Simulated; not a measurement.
Records of electronic-structure calculations. Some values are withheld and marked by numbers in brackets.

```json
{"subject": "YCo5: which magnetic order is lowest", "lattice_ang": [[4.942, 0.0, 0.0], [-2.471, 4.2799, 0.0], [0.0, 0.0, 3.976]], "atoms": [["Y", 0.0, 0.0, 0.0], ["Co", 0.3333, 0.6667, 0.0], ["Co", 0.6667, 0.3333, 0.0], ["Co", 0.5, 0.0, 0.5], ["Co", 0.5, 0.5, 0.5], ["Co", 0.0, 0.5, 0.5]], "method": "PBEsol; plane-wave spin-polarised DFT, collinear, default PAW files, self-consistent single point (and 1 further level or step)", "program": "unnamed code", "settings_of_one_run": "cutoff 420 eV, 10×10×12 k-mesh, Fermi-Dirac occupations, smearing width 0.05 eV, search for lower states off, start orbitals atoms, PAW set soft 2", "cost": "6 runs, 70 min in all on 4 threads of Arm Neoverse V1, shared host (the runs of this entry)", "notes": "In doubt: warnings of the run leave room for a lower electronic state (in some of the runs), so energies may not be the lowest and differences between runs may mislead. Functional: PBEsol. The cell is a database entry; whether it is the phase that this substance takes at low temperature was not checked, so the results belong to this structure alone. The program’s own search for lower states was off in the run that this rests on.", "results": {"lowest_state_found": "ferromagnetic (initial ferro +++++)", "largest_site_moment_in_that_state": "[1]", "net_moment_a_cell_in_that_state": "7.16 μB", "next_state": "[2]"}}
```

Fill in the bracketed values.

[1] largest site moment in that state (YCo5): 1.58 μB. Of the runs that finished, the ferromagnetic state from the start «ferro +++++» lies lowest, with moments up to 1.58 μB, 155 meV a magnetic atom below the next, a ferrimagnetic state.
[2] next state (YCo5): ferrimagnetic, 155 meV a magnetic atom higher. Of the runs that finished, the ferromagnetic state from the start «ferro +++++» lies lowest, with moments up to 1.58 μB, 155 meV a magnetic atom below the next, a ferrimagnetic state.

[Logs and program files are shortened in this print: banners, set-up blocks, solver, clock and traceback lines can be left out without a mark of their own.]

[Logs are printed without paths, hosts, clocks, repeated set-up lines and the standing remarks that a program may print on its own settings, such as how far it seeks lower states.]

[Hosts, paths, dates, database ids (printed as entryN), source tags and the programs' standing remarks are cut or masked in the printed files.]

[Where a cell is said to come from a database of computed structures, the database is the Materials Project.]
